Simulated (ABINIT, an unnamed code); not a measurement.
# A GW chain in ABINIT: MgH2O2 (C2)

How does a plane-wave GW calculation on MgH2O2 (C2) run from the first input to the gap?

Calculated with ABINIT 10.8.3; LDA and many-body steps on it, plane waves.

## (1) Set-up

The structure is monoclinic, space group C2 (No. 5). The conventional cell has a = 5.515 Å, b = 3.170 Å, c = 4.890 Å, α = 90.00°, β = 94.95°, γ = 90.00°. Mg has 6 O at 2.10 to 2.13 Å nearest. H has 1 O at 0.97 Å nearest. O has 1 H at 0.97 Å and 3 Mg at 2.10 to 2.13 Å nearest. Farther neighbours and most contacts between anions are not listed.

The cell and positions are those that the Materials Project relaxed with its own functionals (PBE, PBE+U or r2SCAN), kept fixed.

## (2) Ground state

This step: ABINIT 10.8.3; DFT, LDA, plane waves, norm-conserving pseudopotentials.

The ground-state density comes first.

The input, run.abi:

```
acell 3*1.0 Angstrom
rprim 
  2.757685000000 -1.585117000000 -0.000000000000
  2.757685000000 1.585117000000 0.000000000000
  -0.421957000000 0.000000000000 4.872083000000
ntypat 3
znucl 12 1 8
natom 5
typat 1 2 2 3 3
xred 
  0.969525000000 0.030475000000 0.000000000000
  0.192992000000 0.412424000000 0.592471000000
  0.587576000000 0.807008000000 0.407529000000
  0.283862000000 0.341340000000 0.784642000000
  0.658660000000 0.716138000000 0.215358000000
pp_dirpath "pseudos"
pseudos "Mg.upf, H.upf, O.upf"
ecut 38
ngkpt 8 8 4
nshiftk 1
shiftk 0 0 0
kptopt 1
chksymbreak 0
nband 18
occopt 1
tolvrs 1e-10
nstep 60
prtwf 0
optforces 0
optstress 0
indata_prefix "in"
outdata_prefix "out"
tmpdata_prefix "tmp"
```

Launch:

```
> OMP_NUM_THREADS=1 mpirun -n 4 abinit run.abi > log
```

Numbers of over 12 decimals in the logs are rounded to 6 here.

What it wrote:

```text
.Version 10.8.3 of ABINIT. v10.8.2 released Aug 2026.

 Symmetries : space group C2 (#  5); Bravais mC (1-face-center monocl.)
================================================================================
 Values of the parameters that define the memory need of the present run
     intxc =       0    ionmov =       0      iscf =       7    lmnmax =       5
     lnmax =       5     mgfft =      54  mpssoang =       3    mqgrid =    3001
     natom =       5  nloc_mem =       1    nspden =       1   nspinor =       1
    nsppol =       1      nsym =       2    n1xccc =    2501    ntypat =       3
    occopt =       1   xclevel =       1
-    mband =          18        mffmem =           1         mkmem =          20
       mpw =        3240          nfft =       69984          nkpt =          78
================================================================================
  Rough estimation (10% accuracy) of disk space for files :
================================================================================

--------------------------------------------------------------------------------
------------- Echo of variables that govern the present computation ------------
--------------------------------------------------------------------------------
 -outvars: echo values of preprocessed input variables --------
            acell      1.8897261259E+00  1.8897261259E+00  1.8897261259E+00 Bohr

      chksymbreak           0
             ecut      3.80000000E+01 Hartree
-          fftalg         312

              ixc       -1012
              kpt      0.00000000E+00  0.00000000E+00  0.00000000E+00
                       1.25000000E-01  0.00000000E+00  0.00000000E+00
                       2.50000000E-01  0.00000000E+00  0.00000000E+00
                       3.75000000E-01  0.00000000E+00  0.00000000E+00
                       5.00000000E-01  0.00000000E+00  0.00000000E+00
                       1.25000000E-01  1.25000000E-01  0.00000000E+00
                       2.50000000E-01  1.25000000E-01  0.00000000E+00
                       3.75000000E-01  1.25000000E-01  0.00000000E+00
                       5.00000000E-01  1.25000000E-01  0.00000000E+00
   [... 39 further rows ...]
                      -3.75000000E-01  5.00000000E-01  2.50000000E-01
                      -2.50000000E-01  5.00000000E-01  2.50000000E-01
                       outvar_i_n : Printing only first  50 k-points.
         kptrlatt        8    0    0      0    8    0      0    0    4
          kptrlen      3.69654702E+01
P           mkmem          20
            natom           5
            nband          18
            ngfft          36      36      54
             nkpt          78
            nstep          60
             nsym           2
           ntypat           3
              occ      2.000000  2.000000  2.000000  2.000000  2.000000  2.000000
                       2.000000  2.000000  2.000000  2.000000  2.000000  2.000000
                       0.000000  0.000000  0.000000  0.000000  0.000000  0.000000
        optforces           0
        optstress           0
            prtwf           0
            rprim      2.7576850000E+00 -1.5851170000E+00 -0.0000000000E+00
[...]
spgroup           5

           tolvrs      1.00000000E-10

             xred      9.6952500000E-01  3.0475000000E-02  0.0000000000E+00
[...]
znucl       12.00000    1.00000    8.00000

================================================================================

 chkinp: Checking input parameters for consistency.

================================================================================
== DATASET  1 ==================================================================
-   mpi_nproc: 4, omp_nthreads: 1 (-1 if OMP is not activated)

--- !DatasetInfo
iteration_state: {dtset: 1, }
dimensions: {natom: 5, nkpt: 78, mband: 18, nsppol: 1, nspinor: 1, nspden: 1, mpw: 3240, }
cutoff_energies: {ecut:  38.0, pawecutdg:  -1.0, }
electrons: {nelect:   2.40000000E+01, charge:   0.00000000E+00, occopt:   1.00000000E+00, tsmear:   1.00000000E-02, }

 Real(R)+Recip(G) space primitive vectors, cartesian coordinates (Bohr,Bohr^-1):
 R(1)=  5.2112694 -2.9954370  0.0000000  G(1)=  0.0959459 -0.1669206  0.0083096
 R(2)=  5.2112694  2.9954370  0.0000000  G(2)=  0.0959459  0.1669206  0.0083096
 R(3)= -0.7973832  0.0000000  9.2069025  G(3)=  0.0000000  0.0000000  0.1086142
 Unit cell volume ucvol=  2.8744003E+02 bohr^3
 Angles (23,13,12)=  9.42901162E+01  9.42901162E+01  5.97805679E+01 degrees

 getcut: wavevector=  0.0000  0.0000  0.0000  ngfft=  36  36  54
         ecut(hartree)=     38.000   => boxcut(ratio)=   2.10617

--- Pseudopotential description ------------------------------------------------
- Mg Generated using ONCVPSP code by D. R. Hamann
- 12.00000  10.00000  180309                  znucl, zion, pspdat
12 -1012 1 -1 1510                            pspcod,pspxc,lmax,lloc,mmax
     nproj     2     2     0
  pspatm : epsatm=    9.23542517
         --- l  ekb(1:nproj) -->
[...]
pspatm: atomic psp has been read  and splines computed

- H Generated using ONCVPSP code by D. R. Hamann
-  1.00000   1.00000  180309                  znucl, zion, pspdat
12 -1012 1 -1 1180                            pspcod,pspxc,lmax,lloc,mmax
     nproj     2     1     0
  pspatm : epsatm=    0.35439867
         --- l  ekb(1:nproj) -->
[...]
1   -0.275071
 pspatm: atomic psp has been read  and splines computed

- O Generated using ONCVPSP code by D. R. Hamann
-  8.00000   6.00000  201201                  znucl, zion, pspdat
12 -1012 2 -1 926                             pspcod,pspxc,lmax,lloc,mmax
     nproj     2     2     1
  pspatm : epsatm=    6.27558587
         --- l  ekb(1:nproj) -->
[...]
2   -1.033686
 pspatm: atomic psp has been read  and splines computed

   5.39889462E+02                                ecore*ucvol(ha*bohr**3)
--------------------------------------------------------------------------------

_setup2: Arith. and geom. avg. npw (full set) are    3215.770    3215.760

================================================================================

--- !BeginCycle
iteration_state: {dtset: 1, }
solver: {iscf: 7, nstep: 60, nline: 4, wfoptalg: 0, }
tolerances: {tolvrs: 1.00E-10, }

     iter   Etot(hartree)      deltaE(h)  residm     vres2
 ETOT  1  -93.355420311787    -9.336E+01 1.045E-01 9.667E+02
 ETOT  2  -93.365271345513    -9.851E-03 1.455E-02 7.474E+02
 ETOT  3  -93.604781546904    -2.395E-01 7.294E-03 2.539E+01
 ETOT  4  -93.608577277238    -3.796E-03 1.623E-03 6.045E-01
 ETOT  5  -93.608726657197    -1.494E-04 8.025E-04 3.948E-02
 ETOT  6  -93.608730038487    -3.381E-06 4.376E-04 3.090E-04
 ETOT  7  -93.608730094516    -5.603E-08 1.151E-03 5.864E-05
 ETOT  8  -93.608730099838    -5.322E-09 4.816E-04 3.817E-07
 ETOT  9  -93.608730099914    -7.599E-11 8.326E-04 9.605E-08
 ETOT 10  -93.608730099933    -1.918E-11 2.509E-04 7.466E-10
 ETOT 11  -93.608730099934    -1.108E-12 3.230E-04 1.006E-11

 At SCF step   11       vres2   =  1.01E-11 < tolvrs=  1.00E-10 =>converged.

--- !ResultsGS
iteration_state: {dtset: 1, }
comment   : Summary of ground state results
lattice_vectors:
- [  5.2112694,  -2.9954370,  -0.0000000, ]
- [  5.2112694,   2.9954370,   0.0000000, ]
- [ -0.7973832,   0.0000000,   9.2069025, ]
lattice_lengths: [   6.01082,    6.01082,    9.24137, ]
lattice_angles: [ 94.290,  94.290,  59.781, ] # degrees, (23, 13, 12)
lattice_volume:   2.8744003E+02
convergence: {deltae: -1.108E-12, res2:  1.006E-11, residm:  3.230E-04, diffor:  0.000E+00, }
etotal    :  -9.36087301E+01
entropy   :   0.00000000E+00
fermie    :   1.02615148E-02
cartesian_stress_tensor: null
pressure_GPa: null
xred      :
- [  9.6953E-01,   3.0475E-02,   0.0000E+00, Mg]
- [  1.9299E-01,   4.1242E-01,   5.9247E-01,  H]
- [  5.8758E-01,   8.0701E-01,   4.0753E-01,  H]
- [  2.8386E-01,   3.4134E-01,   7.8464E-01,  O]
- [  6.5866E-01,   7.1614E-01,   2.1536E-01,  O]
cartesian_forces: null
force_length_stats: {min: null, max: null, mean: null, }

 Integrated electronic density in atomic spheres:
 ------------------------------------------------
 Atom  Sphere_radius  Integrated_density
[...]
================================================================================

 ----iterations are completed or convergence reached----

 Mean square residual over all n,k,spin=   29.432E-08; max=  32.301E-05
 reduced coordinates (array xred) for    5 atoms
       0.969525000000      0.030475000000      0.000000000000
       0.192992000000      0.412424000000      0.592471000000
       0.587576000000      0.807008000000      0.407529000000
       0.283862000000      0.341340000000      0.784642000000
       0.658660000000      0.716138000000      0.215358000000
 rms dE/dt=  0.0000E+00; max dE/dt=  0.0000E+00; dE/dt below (all hartree)
    1       0.000000000000      0.000000000000      0.000000000000
    2       0.000000000000      0.000000000000      0.000000000000
    3       0.000000000000      0.000000000000      0.000000000000
    4       0.000000000000      0.000000000000      0.000000000000
    5       0.000000000000      0.000000000000      0.000000000000

 cartesian coordinates (angstrom) at end:
    1      2.757685    -1.488504     0.000000
    2      1.419549     0.347825     2.886568
    3      3.673864     0.347825     1.985515
    4      1.393025     0.091109     3.822841
    5      3.700388     0.091109     1.049242
 length scales=  1.889726125908  1.889726125908  1.889726125908 bohr
              =  1.000000000000  1.000000000000  1.000000000000 angstroms
 prteigrs : about to open file out_EIG
 Fermi (or HOMO) energy (hartree) =   0.01026   Average Vxc (hartree)=  -0.37386
 Eigenvalues (hartree) for nkpt=  78  k points:
 kpt#   1, nband= 18, wtk=  0.00391, kpt=  0.0000  0.0000  0.0000 (reduced coord)
  -2.60262   -1.40620   -1.40500   -1.40483   -0.64061   -0.59938   -0.23301   -0.10892
  -0.00945   -0.00843    0.00897    0.01026    0.15607    0.32023    0.43774    0.54793
   0.59119    0.61093
 prteigrs : prtvol=0 or 1, do not print more k-points.

--- !EnergyTerms
iteration_state     : {dtset: 1, }
comment             : Components of total free energy in Hartree
kinetic             :  5.73297383459000E+01
hartree             :  3.46645737050637E+01
xc                  : -1.67183683977072E+01
Ewald energy        : -4.75018788700438E+01
psp_core            :  1.87826814901536E+00
local_psp           : -9.94017046885575E+01
non_local_psp       : -2.38593583436049E+01
total_energy        : -9.36087300999344E+01
total_energy_eV     : -2.54722331074510E+03
band_energy         : -1.70452016527954E+01

== END DATASET(S) ==============================================================
================================================================================

 -outvars: echo values of variables after computation  --------
           etotal     -9.3608730100E+01
            nband          18
             nkpt          78
          spgroup           5
 [... the other variables as echoed above ...]

 Calculation completed.
```

It took 36 s on 4 MPI ranks of Intel Xeon Platinum 8488C (Sapphire Rapids), shared host; peak memory 0.39 GiB; 2.4 min of CPU time.

This step gave:

```yaml
total_energy: -2547.2233 eV
gap: 3.968 eV
k_of_the_valence_top: 0, 0, 0
k_of_the_conduction_bottom: 0, 0, 0
least_direct_gap: 3.968 eV
```

The gap is direct, at Γ.

(Continued in part 2 of 3.)

[Paths, hosts, dates, memory and timing lines, banners, echoed tables and standing remarks are left out of the program output.]

[Logs are printed without paths, hosts, clocks, repeated set-up lines and the standing remarks that a program may print on its own settings, such as how far it seeks lower states.]

[Runs of the session that timed out or met a known fault of the program may be left out.]

[Hosts, paths, dates, database ids (printed as entryN), source tags and the programs' standing remarks are cut or masked in the printed files.]

[G0W0 gaps are taken among the corrected bands and points alone; a level outside them can change the order at an edge.]

[Where the unnamed code stands beside ABINIT at settings called matched, ABINIT's density can come from a denser mesh and the files from another edition; pairs whose starting gaps differed by over 0.03 eV were left out, so agreement reads better than it is.]
